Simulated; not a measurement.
# B_O in Al2O3 (R-3c), charge 0

One charge state (0) of a substitutional impurity in Al2O3 (R-3c), run in a cell of 80 host atoms with 1 O taken out and 1 B put in.

Method: plane-wave PAW DFT, PBEsol; relaxation and single points of a defect supercell.

## Step 1: The structure

The cell holds 80 atoms: 32 Al, 47 O and 1 B. Its edges and angles: a = 10.278 Å, b = 10.278 Å, c = 10.278 Å, α = 55.3°, β = 55.3°, γ = 55.3°. It derives from Al2O3 (space group R-3c). Nearest the centre at fractional (0.625, 0.278, 0.472): B49 at 0.00 Å, Al2 at 1.86 Å, Al41 at 1.86 Å, Al53 at 1.97 Å, Al54 at 1.97 Å, O16 at 2.53 Å, O80 at 2.53 Å, O58 at 2.62 Å.

The host's dielectric constants go in as inputs: (3.29, 3.29, 3.26) for the electrons alone, (9.66, 9.66, 11.75) with the ions, from a response run on this crystal (DFPT, PBEsol) at that run's own cell.

The cell's shortest repeat is 9.5 Å.

Spin is on, and the cell's moment is fixed at 3 μB.

## Step 2: Relaxation, PBEsol

Random displacements of about 0.05 Å break the site symmetry at the start, so that the relaxation can reach a distorted minimum if there is one. Forces are taken at one point at (¼, ¼, ¼). The moment is locked at 3 μB to get this spin state; other moments, where tried, are runs of their own.

Input file q0_M3.relax/input.yaml:

```yaml
crystal:
  lattice:
    - [4.77330533, 2.75586912, 8.67524507]
    - [-4.77330533, 2.75586912, 8.67524507]
    - [0.0, -5.51173823, 8.67524507]
  atoms:
    - { symbol: Al, position: [0.3239766, 0.3239766, 0.3239766] }
    - { symbol: Al, position: [0.4260234, 0.4260234, 0.4260234] }
    - { symbol: Al, position: [0.0739766, 0.0739766, 0.0739766] }
    - { symbol: Al, position: [0.1760234, 0.1760234, 0.1760234] }
    - { symbol: O, position: [0.22208415, 0.02791585, 0.375] }
    - { symbol: O, position: [0.47208415, 0.125, 0.27791585] }
    - { symbol: O, position: [0.02791585, 0.375, 0.22208415] }
    - { symbol: O, position: [0.375, 0.22208415, 0.02791585] }
    - { symbol: O, position: [0.125, 0.27791585, 0.47208415] }
    - { symbol: O, position: [0.27791585, 0.47208415, 0.125] }
    - { symbol: Al, position: [0.3239766, 0.3239766, 0.8239766] }
    - { symbol: Al, position: [0.4260234, 0.4260234, 0.9260234] }
    - { symbol: Al, position: [0.0739766, 0.0739766, 0.5739766] }
    - { symbol: Al, position: [0.1760234, 0.1760234, 0.6760234] }
    - { symbol: O, position: [0.22208415, 0.02791585, 0.875] }
    - { symbol: O, position: [0.47208415, 0.125, 0.77791585] }
    - { symbol: O, position: [0.02791585, 0.375, 0.72208415] }
    - { symbol: O, position: [0.375, 0.22208415, 0.52791585] }
    - { symbol: O, position: [0.125, 0.27791585, 0.97208415] }
    - { symbol: O, position: [0.27791585, 0.47208415, 0.625] }
    - { symbol: Al, position: [0.3239766, 0.8239766, 0.3239766] }
    - { symbol: Al, position: [0.4260234, 0.9260234, 0.4260234] }
    - { symbol: Al, position: [0.0739766, 0.5739766, 0.0739766] }
    - { symbol: Al, position: [0.1760234, 0.6760234, 0.1760234] }
    - { symbol: O, position: [0.22208415, 0.52791585, 0.375] }
    - { symbol: O, position: [0.47208415, 0.625, 0.27791585] }
    - { symbol: O, position: [0.02791585, 0.875, 0.22208415] }
    - { symbol: O, position: [0.375, 0.72208415, 0.02791585] }
    - { symbol: O, position: [0.125, 0.77791585, 0.47208415] }
    - { symbol: O, position: [0.27791585, 0.97208415, 0.125] }
    - { symbol: Al, position: [0.3239766, 0.8239766, 0.8239766] }
    - { symbol: Al, position: [0.4260234, 0.9260234, 0.9260234] }
    - { symbol: Al, position: [0.0739766, 0.5739766, 0.5739766] }
    - { symbol: Al, position: [0.1760234, 0.6760234, 0.6760234] }
    - { symbol: O, position: [0.22208415, 0.52791585, 0.875] }
    - { symbol: O, position: [0.47208415, 0.625, 0.77791585] }
    - { symbol: O, position: [0.02791585, 0.875, 0.72208415] }
    - { symbol: O, position: [0.375, 0.72208415, 0.52791585] }
    - { symbol: O, position: [0.125, 0.77791585, 0.97208415] }
    - { symbol: O, position: [0.27791585, 0.97208415, 0.625] }
    - { symbol: Al, position: [0.8239766, 0.3239766, 0.3239766] }
    - { symbol: Al, position: [0.9260234, 0.4260234, 0.4260234] }
    - { symbol: Al, position: [0.5739766, 0.0739766, 0.0739766] }
    - { symbol: Al, position: [0.6760234, 0.1760234, 0.1760234] }
    - { symbol: O, position: [0.72208415, 0.02791585, 0.375] }
    - { symbol: O, position: [0.97208415, 0.125, 0.27791585] }
    - { symbol: O, position: [0.52791585, 0.375, 0.22208415] }
    - { symbol: O, position: [0.875, 0.22208415, 0.02791585] }
    - { symbol: B, position: [0.625, 0.27791585, 0.47208415] }
    - { symbol: O, position: [0.77791585, 0.47208415, 0.125] }
    - { symbol: Al, position: [0.8239766, 0.3239766, 0.8239766] }
    - { symbol: Al, position: [0.9260234, 0.4260234, 0.9260234] }
    - { symbol: Al, position: [0.5739766, 0.0739766, 0.5739766] }
    - { symbol: Al, position: [0.6760234, 0.1760234, 0.6760234] }
    - { symbol: O, position: [0.72208415, 0.02791585, 0.875] }
    - { symbol: O, position: [0.97208415, 0.125, 0.77791585] }
    - { symbol: O, position: [0.52791585, 0.375, 0.72208415] }
    - { symbol: O, position: [0.875, 0.22208415, 0.52791585] }
    - { symbol: O, position: [0.625, 0.27791585, 0.97208415] }
    - { symbol: O, position: [0.77791585, 0.47208415, 0.625] }
    - { symbol: Al, position: [0.8239766, 0.8239766, 0.3239766] }
    - { symbol: Al, position: [0.9260234, 0.9260234, 0.4260234] }
    - { symbol: Al, position: [0.5739766, 0.5739766, 0.0739766] }
    - { symbol: Al, position: [0.6760234, 0.6760234, 0.1760234] }
    - { symbol: O, position: [0.72208415, 0.52791585, 0.375] }
    - { symbol: O, position: [0.97208415, 0.625, 0.27791585] }
    - { symbol: O, position: [0.52791585, 0.875, 0.22208415] }
    - { symbol: O, position: [0.875, 0.72208415, 0.02791585] }
    - { symbol: O, position: [0.625, 0.77791585, 0.47208415] }
    - { symbol: O, position: [0.77791585, 0.97208415, 0.125] }
    - { symbol: Al, position: [0.8239766, 0.8239766, 0.8239766] }
    - { symbol: Al, position: [0.9260234, 0.9260234, 0.9260234] }
    - { symbol: Al, position: [0.5739766, 0.5739766, 0.5739766] }
    - { symbol: Al, position: [0.6760234, 0.6760234, 0.6760234] }
    - { symbol: O, position: [0.72208415, 0.52791585, 0.875] }
    - { symbol: O, position: [0.97208415, 0.625, 0.77791585] }
    - { symbol: O, position: [0.52791585, 0.875, 0.72208415] }
    - { symbol: O, position: [0.875, 0.72208415, 0.52791585] }
    - { symbol: O, position: [0.625, 0.77791585, 0.97208415] }
    - { symbol: O, position: [0.77791585, 0.97208415, 0.625] }
  host:
    repeats: [2, 2, 2]
    atoms:
      - { symbol: Al, position: [0.6479532, 0.6479532, 0.6479532] }
      - { symbol: Al, position: [0.8520468, 0.8520468, 0.8520468] }
      # ... 8 more atoms of the perfect host
basis:
  ecutwfc: 420
  xc_grid: 2
hamiltonian:
  xc: pbesol
  pseudopotentials: { kind: paw, paw: { folder: soft_1 }, xc_functional: pbe }
kpoints:
  mp_grid: { grid: [1, 1, 1], shift: [0.25, 0.25, 0.25] }
magnetization:
  spin_polarized: true
  initial_magnetization: 3
  spin_locking: { lock_magnetization: hard }
scf:
  occupations: { method: fixed }
  max_iter: 60
output:
  forces: true
  charged_corrections:
    epsilon: [3.29, 3.29, 3.26]
    static_epsilon: [9.66, 9.66, 11.75]
    defect_position: [0.625, 0.277916, 0.472084]
relax:
  f_tol: 0.02
  max_steps: 80
  random_displacement: { amplitude: 0.05, seed: 8207 }
checkpoint:
  write: "../q0_M3.relax.run"
  compress: false
  write_wavefunctions: true
  write_every: 100000
```

Run with:

```bash
$ dft run input.yaml --threads 4 --pin off --max-ram 7536MiB --backend cpu --events-out ev --progress --plain --runs-dir out
```

Numbers of over 12 decimals in the logs are rounded to 6 here.

Log:

```text
[... repeated set-up lines and file paths are left out, and long positions are rounded to six places ...]
Engine: dft, aarch64-unknown-linux-gnu
Pseudopotentials: kind: paw
Pseudopotential: Al, paw, valence charge 3, recommended cutoff 420 eV (normal), soft_1/Al.paw
Pseudopotential: O, paw, valence charge 6, recommended cutoff 420 eV (normal), soft_1/O.paw
Pseudopotential: B, paw, valence charge 3, recommended cutoff 420 eV (normal), soft_1/B.paw
Functional definition: PBEsol
  exchange = pbesol_x
  correlation = pbesol_c
Crystal: 80 atoms, lattice volume = 684.717 Å³
Basis set: ecut = 420 eV, 13355 PW (Γ), exchange–correlation on 144×144×144 points (8 copies of the dense FFT grid, shifted against one another)
Bands: 272, of which v1, the nominal top of the filled ones, is band 191 counted from 1 (190 counted from 0)
Symmetry: 1 space group operations
k-points: 1
Non-local potential: Al, projectors of the file, l = 0: 2, l = 1: 2, l = 2: 1
Non-local potential: O, projectors of the file, l = 0: 2, l = 1: 2, l = 2: 1
Non-local potential: B, projectors of the file, l = 0: 2, l = 1: 2, l = 2: 1
PAW form: soft (Blöchl's): semilocal exchange-correlation on the pseudo side does not see the compensation charge
PAW frozen core: Al, regenerated for the run's functional, and the local potential with it (the file was generated under x = pbe(κ = 0.804, μ = 0.219515), c = pbe(β = 0.066725))
PAW frozen core: O, regenerated for the run's functional, and the local potential with it (the file was generated under x = pbe(κ = 0.804, μ = 0.219515), c = pbe(β = 0.066725))
PAW frozen core: B, regenerated for the run's functional, and the local potential with it (the file was generated under x = pbe(κ = 0.804, μ = 0.219515), c = pbe(β = 0.066725))
PAW one-centre angular grid: Al, 110 points (default); XC on 64 Gauss nodes
PAW one-centre angular grid: O, 110 points (default); XC on 64 Gauss nodes
PAW one-centre angular grid: B, 110 points (default); XC on 64 Gauss nodes
Initial density: superposition of atomic densities (chi_scale 0.1, normalization cell, long waves kept (reshape's long-wave potential 0.40 eV rms))
Starting moments: Σ|m| = 3 μB on 80 of 80 sites
Initial wavefunctions: pseudopotential atomic-orbital guess
Functional: x = pbesol(κ = 0.804, μ = 0.123457), c = pbesol(β = 0.046)
SCF iter   1: F=—  HF=-43439.164402 eV  |F-HF|=—  |Δ(HF+E_count)|=         —  Δρ=6.06e-2 (↑6.06e-2 ↓5.78e-2)  dr2=1.24e2  dr2_m=4.64e-1  M=3.000 μB ∫|m|=3.008 μB  β_m=0.30  ethr=3.10e-3  ⟨swp⟩=5.0  Hψ=1686  notcnv=0  defer=154
preconditioner: auto → Resta (q_TF=auto, 2.474 Å⁻¹)  ε∞=3.4  [insulator: Δε(μ)=0.063 eV  Ē_g=17.897 eV  n_scr=174 (ndim 8)  ℏωp=27.7 eV  f_vac=0.000  ε∞_Penn≈3.4]
spin=Collinear: Resta preconditioning applied to the charge; magnetization (m = ρ↑ − ρ↓) channel mixes plain (no charge-response kernel on spin).
SCF iter   2: F=—  HF=-43416.750015 eV  |F-HF|=—  |Δ(HF+E_count)|=    2.24e1  Δρ=3.21e-2 (↑3.21e-2 ↓3.21e-2)  dr2=2.61e1  dr2_m=8.47e-1  M=3.000 μB ∫|m|=3.078 μB  β_m=0.41  ethr=3.10e-3  ⟨swp⟩=3.0  Hψ=910  notcnv=0  defer=159
SCF iter   3: F=—  HF=-43410.870640 eV  |F-HF|=—  |Δ(HF+E_count)|=    5.88e0  Δρ=1.65e-2 (↑1.65e-2 ↓1.45e-2)  dr2=3.58e0  dr2_m=1.66e-1  M=3.000 μB ∫|m|=3.083 μB  β_m=0.47  ethr=3.10e-3  ⟨swp⟩=2.0  Hψ=822  notcnv=0  defer=156
SCF iter   4: F=—  HF=-43410.309189 eV  |F-HF|=—  |Δ(HF+E_count)|=   5.61e-1  Δρ=7.44e-3 (↑7.44e-3 ↓6.89e-3)  dr2=7.42e-1  dr2_m=2.82e-2  M=3.000 μB ∫|m|=3.073 μB  β_m=0.62  ethr=9.41e-4  ⟨swp⟩=2.0  Hψ=565  notcnv=0  defer=159
SCF iter   5: F=—  HF=-43410.243506 eV  |F-HF|=—  |Δ(HF+E_count)|=   6.57e-2  Δρ=9.88e-4 (↑9.88e-4 ↓9.27e-4)  dr2=1.61e-2  dr2_m=1.00e-3  M=3.000 μB ∫|m|=3.070 μB  β_m=0.72  ethr=1.95e-4  ⟨swp⟩=2.5  Hψ=685  notcnv=0  defer=159
SCF iter   6: F=—  HF=-43410.248136 eV  |F-HF|=—  |Δ(HF+E_count)|=   4.63e-3  Δρ=4.07e-4 (↑4.07e-4 ↓3.73e-4)  dr2=2.96e-3  dr2_m=3.57e-5  M=3.000 μB ∫|m|=3.064 μB  β_m=0.71  ethr=4.22e-6  ⟨swp⟩=2.5  Hψ=801  notcnv=0  defer=159
SCF iter   7: F=—  HF=-43410.248835 eV  |F-HF|=—  |Δ(HF+E_count)|=   6.99e-4  Δρ=1.26e-4 (↑1.24e-4 ↓1.26e-4)  dr2=3.50e-4  dr2_m=2.62e-6  M=3.000 μB ∫|m|=3.062 μB  β_m=0.73  ethr=7.76e-7  ⟨swp⟩=2.5  Hψ=746  notcnv=0  defer=159
SCF iter   8: F=—  HF=-43410.248902 eV  |F-HF|=—  |Δ(HF+E_count)|=   6.68e-5  Δρ=4.64e-5 (↑3.82e-5 ↓4.64e-5)  dr2=4.10e-5  dr2_m=1.68e-6  M=3.000 μB ∫|m|=3.061 μB  β_m=0.76  ethr=9.18e-8  ⟨swp⟩=2.0  Hψ=727  notcnv=0  defer=159
SCF iter   9: F=-43410.248912 eV  HF=-43410.248915 eV  |F-HF|=2.55e-6  |Δ(HF+E_count)|=   1.30e-5  Δρ=1.71e-5 (↑1.41e-5 ↓1.71e-5)  dr2=5.48e-6  dr2_m=2.17e-7  M=3.000 μB ∫|m|=3.061 μB  ethr=2.62e-9  ⟨swp⟩=3.5  Hψ=1317  notcnv=0
SCF 1 converged in 9 iterations: F = -43410.248912 eV  dr2 = 5.48e-6
  greatest PAW one-centre occupation: 0.861 electrons in one spin orbital (limit 2), on the O atom at site 17 (counted from 0), in its partial waves of l = 0
relax step   1: F+E_penalty+E_count = -43410.24891229 eV  Δ(F+E_penalty+E_count) = +0.000e0 eV  max|allowed force component| = 5.522e0 eV/Å  Δτ_max = 0.0000 Å  (9 SCF iters, dr2 threshold 1.00e-5 eV, accepted)
[... the SCF cycles and remarks between the steps are left out from here to the last step ...]
relax step   2: F+E_penalty+E_count = -43412.30098061 eV  Δ(F+E_penalty+E_count) = -2.052e0 eV  max|allowed force component| = 2.956e0 eV/Å  Δτ_max = 0.0922 Å  (5 SCF iters, dr2 threshold 1.00e-4 eV, accepted)
relax step   3: F+E_penalty+E_count = -43413.38561079 eV  Δ(F+E_penalty+E_count) = -1.085e0 eV  max|allowed force component| = 2.740e-1 eV/Å  Δτ_max = 0.1227 Å  (5 SCF iters, dr2 threshold 1.00e-4 eV, accepted)
relax step   4: F+E_penalty+E_count = -43413.40710892 eV  Δ(F+E_penalty+E_count) = -2.150e-2 eV  max|allowed force component| = 1.808e-2 eV/Å  Δτ_max = 0.0170 Å  (5 SCF iters, dr2 threshold 4.69e-6 eV, accepted)
iter 1 solved again at ethr=3.75e-10 eV; its pass at ethr=3.10e-3 eV (dr2=1.43e-6 eV) is discarded
SCF iter   1: F=—  HF=-43413.407110 eV  |F-HF|=—  |Δ(HF+E_count)|=         —  Δρ=9.73e-6 (↑8.01e-6 ↓9.73e-6)  dr2=1.43e-6  dr2_m=7.37e-8  M=3.000 μB ∫|m|=3.053 μB  β_m=0.30  ethr=3.75e-10  ⟨swp⟩=1.0  Hψ=1236  notcnv=0  defer=152
SCF iter   2: F=—  HF=-43413.407110 eV  |F-HF|=—  |Δ(HF+E_count)|=   1.80e-7  Δρ=5.19e-6 (↑3.83e-6 ↓5.19e-6)  dr2=3.39e-7  dr2_m=4.50e-8  M=3.000 μB ∫|m|=3.053 μB  β_m=0.42  ethr=3.75e-10  ⟨swp⟩=3.0  Hψ=747  notcnv=0  defer=152
iter 3 did not close the SCF: its close was put off for a magnetic moment that had not settled (scf_convergence_deferred on its scf_iter line)
SCF iter   3: F=-43413.407110 eV  HF=-43413.407110 eV  |F-HF|=2.05e-8  |Δ(HF+E_count)|=   4.88e-8  Δρ=2.52e-6 (↑1.85e-6 ↓2.52e-6)  dr2=7.29e-8  dr2_m=1.51e-8  M=3.000 μB ∫|m|=3.053 μB  β_m=0.71  ethr=2.62e-11  ⟨swp⟩=3.5  Hψ=1224  notcnv=0
SCF iter   4: F=-43413.407110 eV  HF=-43413.407110 eV  |F-HF|=1.71e-9  |Δ(HF+E_count)|=   4.29e-8  Δρ=3.57e-7 (↑3.56e-7 ↓3.57e-7)  dr2=2.49e-9  dr2_m=5.99e-11  M=3.000 μB ∫|m|=3.053 μB  ethr=1.91e-11  ⟨swp⟩=1.5  Hψ=1234  notcnv=0
SCF 5 converged in 4 iterations: F = -43413.407110 eV  dr2 = 2.49e-9
relax step   5: F+E_penalty+E_count = -43413.40710968 eV  Δ(F+E_penalty+E_count) = -7.592e-7 eV  max|allowed force component| = 1.875e-2 eV/Å  Δτ_max = 0.0000 Å  (4 SCF iters, accepted)
NSCF: frozen V_eff on 1 k-points
the band table was solved once a step of the walk had ended and its energy, with any forces and stress, was formed, with the checks that follow a solve (2814 applications of the Hamiltonian). They found nothing against the state; [...]
SCF converged after 4 iterations
Magnetization: 3.0000 μB (192.0000 up, 189.0000 down)
Absolute magnetization: 3.0565 μB (∫|ρ↑−ρ↓|, with the PAW one-centre terms)
Spin contamination: 0.0045 ħ² per cell (⟨S²⟩ above its minimum at these occupations)
Per-site moments (μB) at R_I (Å): [(0.000138714, 0.761058), (0.036596, 0.762800), (7.806852557142667e-5, 0.766375), [... 77 left out ...]
Free energy (F): -43413.407110 eV
Harris-Foulkes:  -43413.407110 eV  (|F-HF|=1.71e-9)
Internal energy: -43413.407110 eV  (E = F + TS)
E sigma→0 (E₀):  -43413.407110 eV
Fermi energy:    10.581018 (↑ 10.581018, ↓ 7.723782) eV
--- Per-component energies (eV) ---
  E_band       = 466.979001
  E_kinetic    = 8979.887276
  E_local      = -15584.134263  (includes V_loc(G=0)·N_el)
  E_nonlocal   = 2788.641050
  E_hartree    = 5916.635517
  E_xc         = -4643.479736
  E_vxc        = -5364.051208  (∫ρ·V_xc dr)
  E_paw        = -22098.565736  (= ΣΔE_a)
  E_vpaw       = -2186.675348  (= ΣTr[D̂ρ^β])
  E_aug_tail   = 0.037270  (compensation charges beyond the density's cutoff)
  E_ewald      = -18774.714180
  E_core_change = 2.285693  (= ΣΔE_core)
  E_smearing   = -0.000000  (= −TS)
  E_closure    = -0.000000  (closes the sum)
  Σ components = -43413.407110   (vs F -43413.407110, Δ=0.00e0)
--- Forces (eV/Å), atoms counted from 1 ---
  atom   1  Al     0.00257095    -0.00732658     0.00430035
  atom   2  Al    -0.00662700     0.00031394     0.00142318
  [... 13 atoms left out ...]
  atom  16  O      0.00070590    -0.00715879     0.00047387
  [... 1 atom left out ...]
  atom  18  O      0.00076274    -0.00530290    -0.00751546
  [... 22 atoms left out ...]
  atom  41  Al     0.00393809     0.00350631    -0.00072911
  [... 3 atoms left out ...]
  atom  45  O     -0.00510250     0.00463871    -0.00118604
  [... 3 atoms left out ...]
  atom  49  B     -0.00832112     0.01875136    -0.00073016
  [... 3 atoms left out ...]
  atom  53  Al    -0.00225348    -0.00243812     0.00481203
  atom  54  Al    -0.00352164     0.00284453    -0.00656094
  [... 3 atoms left out ...]
  atom  58  O     -0.00106021     0.00403686     0.00416115
  [... 21 atoms left out ...]
  atom  80  O      0.00638016     0.00077295    -0.00034887
  max |Σ_I F_I| component: 2.72e-5 eV/Å
--- Band table (eV) ---
  k-point 0 ↑: bands = ["-11.5759", "-11.0612", "-10.6531", "-10.6116", [... 264 left out ...] "20.5517", "20.5897", "20.6305", "20.6449"]
  k-point 0 ↓: bands = ["-11.5616", "-11.0457", "-10.6402", "-10.6048", [... 264 left out ...] "20.5797", "20.6481", "20.6714", "20.6905"]
--- Relaxed structure (5 steps of the walk, 5 accepted, 0 SCFs on fresh bases) ---
  F+E_penalty+E_count = -43413.40710968 eV   max|allowed force component| = 1.875e-2 eV/Å
  atoms:
    - { symbol: Al, position: [0.322798, 0.321842, 0.323363] }
    - { symbol: Al, position: [0.405342, 0.441276, 0.422115] }
    [... 13 atoms left out ...]
    - { symbol: O, position: [0.470224, 0.122133, 0.782147] }
    [... 1 atom left out ...]
    - { symbol: O, position: [0.368797, 0.222025, 0.528298] }
    [... 22 atoms left out ...]
    - { symbol: Al, position: [0.844422, 0.328193, 0.308896] }
    [... 3 atoms left out ...]
    - { symbol: O, position: [0.721106, 0.025086, 0.376505] }
    [... 3 atoms left out ...]
    - { symbol: B, position: [0.624865, 0.286203, 0.464157] }
    [... 3 atoms left out ...]
    - { symbol: Al, position: [0.567273, 0.069362, 0.578732] }
    - { symbol: Al, position: [0.682565, 0.171497, 0.680930] }
    [... 3 atoms left out ...]
    - { symbol: O, position: [0.881007, 0.221880, 0.528343] }
    [... 21 atoms left out ...]
    - { symbol: O, position: [0.779502, 0.968110, 0.628182] }
```

The job ended after 81 s (4 threads of Arm Neoverse V1, shared host; peak memory 2.3 GiB).

Relaxation path:

```tsv
step	energy less that of the first step (eV)	largest force component (eV/Å)
1	0.0000	5.5222
2	-2.0521	2.9561
3	-3.1367	0.2740
4	-3.1582	0.0181
5	-3.1582	0.0188
```

The atoms that moved most (Å, from the sites as typed, ahead of the random displacement):

```tsv
atom	dx	dy	dz	length
Al41	0.079	0.151	0.082	0.189
Al2	-0.170	0.007	-0.082	0.189
Al54	0.054	-0.021	0.059	0.083
Al53	-0.009	-0.057	-0.058	0.082
B49	-0.039	0.066	0.001	0.077
O58	0.031	0.014	0.053	0.063
O65	0.012	0.044	0.043	0.063
O47	-0.044	0.012	-0.043	0.063
```

The largest force component ends at 0.0188 eV/Å, within the tolerance of 0.02 eV/Å. The energy fell by 3.16 eV, counted from the randomly displaced start.

Neighbours of B49 at the end:

```tsv
atom	distance (Å)
Al2	2.013
Al41	2.013
Al54	2.104
Al53	2.104
O16	2.631
O80	2.632
O58	2.702
O18	2.702
O65	2.740
O47	2.741
```

[end of part 1 of 2]

[Logs are printed without paths, hosts, clocks, repeated set-up lines and the standing remarks that a program may print on its own settings, such as how far it seeks lower states.]

[Hosts, paths, dates, database ids (printed as entryN), source tags and the programs' standing remarks are cut or masked in the printed files.]

[A defect's name tells the site on which it was built; relaxed atoms can leave that site.]

[For some hosts the program warned that the k-mesh of the response run may be too coarse for force constants and the static dielectric constant; such warnings are not shown here.]
